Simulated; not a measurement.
# Sb_C in SiC (F-43m), charge +1, part 2 of 2

One charge state (+1) of a substitutional impurity in SiC (F-43m), run in a cell of 54 host atoms with 1 C taken out and 1 Sb put in.

Plane-wave PAW DFT, r2SCAN; relaxation and single points of a defect supercell at fixed charge in a uniform background.

So far: The starting structure; Geometry, r2SCAN.

## Step 3: Levels and charges at this geometry

Level of this step: plane-wave PAW DFT, r2SCAN; single point of a charged defect supercell on the structure relaxed with r2SCAN; PAW set soft_1.

This run also reports how far each state near the gap is spread.

qp1.point/input.yaml

```yaml
crystal:
  checkpoint: "../qp1.relax.run"
  host: checkpoint
total_charge: 1
basis:
  ecutwfc: 500
  xc_grid: 2
hamiltonian:
  xc: r2scan
  pseudopotentials: { kind: paw, paw: { folder: soft_1 } }
kpoints:
  mp_grid: { grid: [2, 2, 2], shift: [0.5, 0.5, 0.5] }
scf:
  occupations: { method: fixed }
  max_iter: 80
output:
  forces: true
  eigenvalues: true
  charged_corrections:
    epsilon: 7.06
    static_epsilon: 10.43
    defect_position: [0.416667, 0.416667, 0.416667]
  eigenstates: { localisation: true }
  populations: true
  band_densities: [{ bands: [v1, v1] }, { bands: [c1, c1] }]
  write_density: true
  write_potential: true
  volumetric_format: npy
checkpoint:
  read: "../qp1.relax.run"
  write: "../qp1.point.run"
  compress: false
  write_wavefunctions: false
  write_every: 100000
```

On the command line:

```console
$ dft run input.yaml --threads 4 --pin off --max-ram 7536MiB --backend cpu --events-out ev --progress --plain --runs-dir out
```

Numbers of over 12 decimals in the logs are rounded to 6 here.

Output:

```text
[...]
crystal.checkpoint: the structure is that of <dir>, a `relax` run, at its step 6: its result, under r2scan at a charge of 1 e; 54 atoms read, 0 with a starting moment; crystal.structure_sha256 for this input is
[...]
Crystal: 54 atoms, lattice volume = 558.142 Å³
Basis set: ecut = 500 eV, 14163 PW (Γ), exchange–correlation on 144×144×144 points (8 copies of the dense FFT grid, shifted against one another)
Bands: 167, of which v1, the nominal top of the filled ones, is band 113 counted from 1 (112 counted from 0)
Symmetry: 1 space group operations
[...]
k-points: 4 of 8 (time reversal used)
[...]
SCF iter   1: F=—  HF=-30316.781503 eV  |F-HF|=—  |Δ(HF+E_count)|=         —  Δρ=1.01e-6  dr2=5.42e-9  dr2_τ=7.78e-11  ethr=7.59e-12  ⟨swp⟩=3.0  Hψ=1575  notcnv=0
[...]
SCF iter   2: F=-30316.781503 eV  HF=-30316.781503 eV  |F-HF|=9.13e-10  |Δ(HF+E_count)|=   1.58e-9  Δρ=6.53e-7  dr2=2.29e-9  dr2_τ=3.14e-11  ethr=2.40e-12  ⟨swp⟩=7.0  Hψ=3252  notcnv=0
SCF 1 converged in 2 iterations: F = -30316.781503 eV  dr2 = 2.29e-9
[...]
SCF converged after 2 iterations
Free energy (F): -30316.781503 eV
[...]
Internal energy: -30316.781503 eV  (E = F + TS)
E sigma→0 (E₀):  -30316.781503 eV
Fermi energy:    10.445765 eV
[...]
--- Forces (eV/Å), atoms counted from 1 ---
  atom   1  Si     0.00117585    -0.00317928     0.00072913
  atom   2  C     -0.00587573    -0.00014630     0.00497474
  [... 24 atoms left out ...]
  atom  27  Si     0.00951356     0.00570514     0.00002319
  atom  28  Sb    -0.00458158     0.00428460     0.01461892
  atom  29  Si    -0.00887057    -0.00229257     0.00463318
  atom  30  C     -0.00115047    -0.00191213    -0.00000823
  [... 1 atom left out ...]
  atom  32  C      0.00258674     0.00030378    -0.00031254
  atom  33  Si    -0.00810580     0.01034480    -0.00445210
  atom  34  C      0.00106565    -0.00423235     0.00089906
  [... 9 atoms left out ...]
  atom  44  C      0.00045821     0.00591042     0.00506507
  atom  45  Si     0.00989304    -0.01470536    -0.01819980
  atom  46  C     -0.00086199     0.00608267     0.00184587
  [... 8 atoms left out ...]
  max |Σ_I F_I| component: 2.49e-3 eV/Å
--- Charged-cell corrections in eV (Makov–Payne, q = +1.000 e, ε = 7.060 of the electrons, 10.430 with the ions) ---
[...]
E_corr1          = +0.357746  (monopole, q²α_M/2εL)
  F Makov-Payne    = n/a  (the rows are of the electrons' constant alone; dft place-levels tells what screens the charge)
[...]
--- Band table (eV) ---
[...]
[... further k-points left out ...]
--- Löwdin populations: 54 sites ---
  site symbol       q [e]
     0     Si      2.9357
     1      C      4.9688
  [... 24 atoms left out ...]
    26     Si      3.1700
    27     Sb     14.5807
    28     Si      3.1719
    29      C      4.9685
  [... 1 atom left out ...]
    31      C      4.9698
    32     Si      3.1719
    33      C      4.9684
  [... 9 atoms left out ...]
    43      C      4.9699
    44     Si      3.1717
    45      C      4.9685
  [... 8 atoms left out ...]
  spilling = 0.010001 (of n_electrons = 226.000000)
--- Band densities, each state counted as filled ---
  window                                       electrons  max residual (eV)  cut levels
  bands: [v1, v1]                               2.000000             1.2e-9           0
  bands: [c1, c1]                               2.000000             1.2e-4           0
```

Run time: 27 s. Hardware: 4 threads of Intel Xeon Platinum 8259CL at 2.50GHz (Skylake/Cascade Lake), shared host; peak memory 2.5 GiB.

States next to the filling edge at the first k-point, on the run's own zero (eigenstates.tsv). The participation number counts the atoms that a state is spread over, of 54; bands count from 0.

```csv
spin,band,energy (eV),occupation,participation,largest share on,share
both,107,9.094,2.00,37.0,C18,0.05
both,108,9.519,2.00,30.3,C52,0.05
both,109,9.520,2.00,30.3,C14,0.05
both,110,9.865,2.00,11.8,Sb28,0.20
both,111,10.444,2.00,12.1,Sb28,0.19
both,112,10.446,2.00,12.1,Sb28,0.19
both,113,12.333,0.00,42.3,Si27,0.07
both,114,12.579,0.00,44.5,Si45,0.05
both,115,12.579,0.00,44.5,Si33,0.05
both,116,13.331,0.00,46.5,Si27,0.04
both,117,13.422,0.00,46.3,Si45,0.04
```

Under r2SCAN at the first k-point of a 2×2×2 shifted mesh, the highest filled state is spread over 12 of 54 atoms, and the lowest empty one, 1.89 eV above it, is spread over 42 of 54 atoms.

Valence electrons by atom (Löwdin), nearest atoms first, with the excess over far atoms of the same element, which can also hold differences between inequivalent host sites (the log counts sites from 0):

```csv
atom,distance from the centre (Å),electrons,excess
Sb28,0.01,14.581,-
Si45,2.26,3.172,0.240
Si33,2.27,3.172,0.240
Si29,2.27,3.172,0.240
Si27,2.28,3.170,0.238
C46,3.14,4.969,0.005
C34,3.14,4.968,0.005
C44,3.14,4.970,0.006
```

Smooth density of the highest filled band in the ac plane at fractional y = 0.417, through the centre, with atoms of C and Sb within 0.45 Å of it.

Values in units of 1e-2 Å⁻³, 13 rows by 16 columns, each cell a mean:
```
0.4 0.1 0.1 0.1 0.1 0.3 0.3 0.4 0.2 0.1 0.1 0.1 0.6 1.9 1.4 0.5
3.5 0.8 0.0 0.0 0.1 1.0 1.2 0.3 0.0 0.0 0.2 0.2 0.0 0.1 0.3 1.8
7.1 2.9 0.6 0.4 0.1 0.5 2.0 0.7 0.1 0.0 0.2 0.6 0.2 0.0 0.1 1.5
0.7 4.2 5.3 1.4 0.2 0.2 1.2 1.6 0.4 0.1 0.1 0.2 0.5 0.4 0.1 0.1
0.2 1.0 1.7 0.7 1.0 1.3 0.4 0.6 0.5 0.2 0.1 0.0 0.1 0.2 0.1 0.0
0.1 0.1 0.1 0.5 2.8 4.7 2.4 0.4 0.1 0.1 0.4 0.2 0.0 0.0 0.0 0.1
1.0 0.2 0.1 0.5 2.7 3.6 2.3 0.7 0.6 0.2 0.9 1.6 0.3 0.3 0.1 0.5
1.6 1.3 1.3 0.3 1.0 1.6 4.5 3.5 2.9 2.0 0.5 2.4 2.1 2.7 0.9 0.4
0.3 0.4 1.0 0.5 0.3 0.5 0.7 2.5 5.3 5.8 1.6 0.3 0.3 1.4 1.4 0.3
0.1 0.1 0.1 0.1 0.1 0.2 0.4 1.2 2.5 2.5 1.0 0.4 0.3 0.1 0.2 0.1
0.3 0.2 0.0 0.0 0.2 0.6 0.6 0.2 0.2 0.2 1.1 2.8 1.0 0.1 0.0 0.1
0.4 0.5 0.2 0.1 0.1 0.4 1.2 0.4 0.1 0.2 1.7 6.5 2.7 1.1 0.3 0.1
0.0 0.3 0.6 0.3 0.1 0.2 0.9 1.2 0.3 0.1 0.4 0.6 4.7 6.9 2.4 0.3
```
Columns run along a (9.2 Å), rows up along c (9.2 Å). Atoms in or near the plane, at fractional coordinates: C at (0.08, 0.08), C at (0.08, 0.42), C at (0.08, 0.76), C at (0.42, 0.08), Sb at (0.42, 0.42), C at (0.42, 0.76), C at (0.76, 0.08), C at (0.76, 0.42), C at (0.75, 0.75).

Smooth density of the lowest empty band in the ac plane at fractional y = 0.417, through the centre, with atoms of C and Sb within 0.45 Å of it.

Ten even steps from '_' (-0.30 × 1e-2 Å⁻³) to '@' (1.30 × 1e-2 Å⁻³), each cell a mean:
```
**==--::::==++++==--::::::::--++**++--::::::::--==**
==--::::::--====----::::::::--======--::::::::::--==
--::::::::----------::::::::::----::::::::::::::::::
------::::----::::====--::::::::::::::----::::::::::
--++++--::::::::::++##**--::::::::--==++++--::::::::
--==****--::::::--**%%**==::::::::--==++**==::::::::
----==##**--------++%%**--------::::--++++==::::::--
==----==++====----==++==------++++--::--==--::::==++
++--::::----------::::::::::--**##++--::::::::--++**
++--::::::::::::::::::::::::--==****--::::::::--==++
==--::::::::::::--------::::::--====--::::::::::--==
----::::::::::--==========--::::::::----::::::::::::
--====--::::::--====::==++==::::::----====--::::::::
==++##%%++::::--==--____==++--::::--****##++--::::::
==++%%@@##==::::====::__--==--::::--**%%##**==::::::
----==++++==------==========--::::--==++++==--------
--::::::::------------====--::::------::::::::--====
==--::::::----------::::::::::::--==--::::::::--==++
++--::::----------==--::::::::::--==--::::--------==
==++--::------::--++++--::::::::--==++==::::----::--
==****--::::::::--##@@**--::::::::==**##==::::::::::
==**##**--::::::::**@@##==::::::::::==****==::::::--
**##******==--::::==**++==------------======--::--==
****++====++++==----====----==++**==------------==**
```
Columns run along a (9.2 Å), rows up along c (9.2 Å). Atoms in or near the plane, at fractional coordinates: C at (0.08, 0.08), C at (0.08, 0.42), C at (0.08, 0.76), C at (0.42, 0.08), Sb at (0.42, 0.42), C at (0.42, 0.76), C at (0.76, 0.08), C at (0.76, 0.42), C at (0.75, 0.75).

Electrostatic potential energy in the ac plane at fractional y = 0.417, through the centre, with atoms of C and Sb within 0.45 Å of it. With pseudopotentials it is smooth inside the atoms' cores, unlike the true potential.

Values in eV, 13 rows by 16 columns, each cell a mean:
```
-12   7  11   8 -10 -17   2  10  10  -2 -18  -5   9  10   4 -16
  0   6  12  12   8   1   4  11  13  11   4   2   9  13  12   7
-22 -26   3   8   8  -5 -31  -9  11  11   5 -25 -16   9  12   9
 -7 -33 -13   2  -7  -1 -23 -28   2   0   0 -16 -36  -5   2  -1
 -9   5   8   8  -3  -2   7   7   8  -7 -19  -3   4   7   0 -19
 -3   7  12  12   7   1   4  11  12   8  -2   0  10  13  11   1
-10  -7  11  12   4 -20 -23  -9   9  13   8 -12  -4  11  13   9
-18 -42  -9  10   6 -17 -28 -27  -8   9   8 -23 -41  -5   6   5
 -5  -6  -2   3  -3   0 -13 -22 -11   4  -2  -2  -7   0  -2 -17
 -9   6  11   6  -6  -3   7   7   7   8  -1  -8   4  11   7  -8
  0   3  12  12   9   3   4  11  13  13   9   1   5  11  12   9
-18 -38  -5   9   8  -5 -36 -15   9   9   6 -27 -30   3   9   9
 -2 -20 -13   3 -10  -4 -17 -24   2  -5  -6  -6 -27  -8  -2 -10
```
Columns run along a (9.2 Å; values clipped at the 3rd and 97th percentile), rows up along c (9.2 Å). Atoms in or near the plane, at fractional coordinates: C at (0.08, 0.08), C at (0.08, 0.42), C at (0.08, 0.76), C at (0.42, 0.08), Sb at (0.42, 0.42), C at (0.42, 0.76), C at (0.76, 0.08), C at (0.76, 0.42), C at (0.75, 0.75).

From the caveats of place-levels on the r2SCAN run of this state at a 2×2×2 shifted mesh, each cut to its opening words:

- charge +1: it parts from the run at its places by a charge that spreads by about 2.5 Å along one vector (1.3 Å or more is wide), by its potential at epsilon 7.06, taken [...]
- charge +1: its alignment with the host at atomic sites is doubtful: the mean over the far sites moves by +0.1046 eV from their farther parts to their nearer, more than [...]

## Step 4: Results

- charge: +1
- total moment: none, the run has no spin polarisation
- energy gained in the first finished relaxation of this state as set up: 15.64 eV, from the randomly displaced start
- largest displacement from the ideal sites: 0.39 Å
- neighbours of Sb28: Si 2.27, Si 2.27, Si 2.27, Si 2.27, C 3.14, C 3.14, C 3.14, C 3.14, C 3.14, C 3.14, C 3.14, C 3.14, C 3.14, C 3.14 Å
- move of Sb28 off its site: 0.00 Å
- highest filled state at the first k-point: spread over 12 of 54 atoms
- lowest empty state at the first k-point: 1.89 eV above it, spread over 42 of 54 atoms

**Reading.** At charge +1 the cell relaxes by 15.64 eV from its start (a figure that depends in part on that start) in its first finished relaxation; after the last one (r2SCAN) atoms stand up to 0.39 Å from the ideal sites; at the first k-point the highest filled state is spread over 12 of 54 atoms and the lowest empty one lies 1.89 eV above it. place-levels (r2SCAN) holds charge +1 at 0 μB, and puts (+1/0) at 1.80 eV (with band filling) (no change of the lowest state) above the valence top, with a gap of 1.71 eV. The energy fell by 15.639 eV from the randomly displaced start; against the sites as typed, Si27 ends farthest off, by 0.39 Å, once the mean shift is taken out. Against a neutral run at the same places, place-levels reads the difference in charge as wide (2.51 Å where it is widest against the cell, wide from 1.31 Å); the carrier so read can be that of either run. What this leaves open: r2SCAN makes the gap too small and tends to spread out bound carriers; spin–orbit coupling, which can matter with heavy atoms, is left out.

[Logs are printed without paths, hosts, clocks, repeated set-up lines and the standing remarks that a program may print on its own settings, such as how far it seeks lower states.]

[Hosts, paths, dates, database ids (printed as entryN), source tags and the programs' standing remarks are cut or masked in the printed files.]

[A defect's name tells the site on which it was built; relaxed atoms can leave that site.]

[For some hosts the program warned that the k-mesh of the response run may be too coarse for force constants and the static dielectric constant; such warnings are not shown here.]
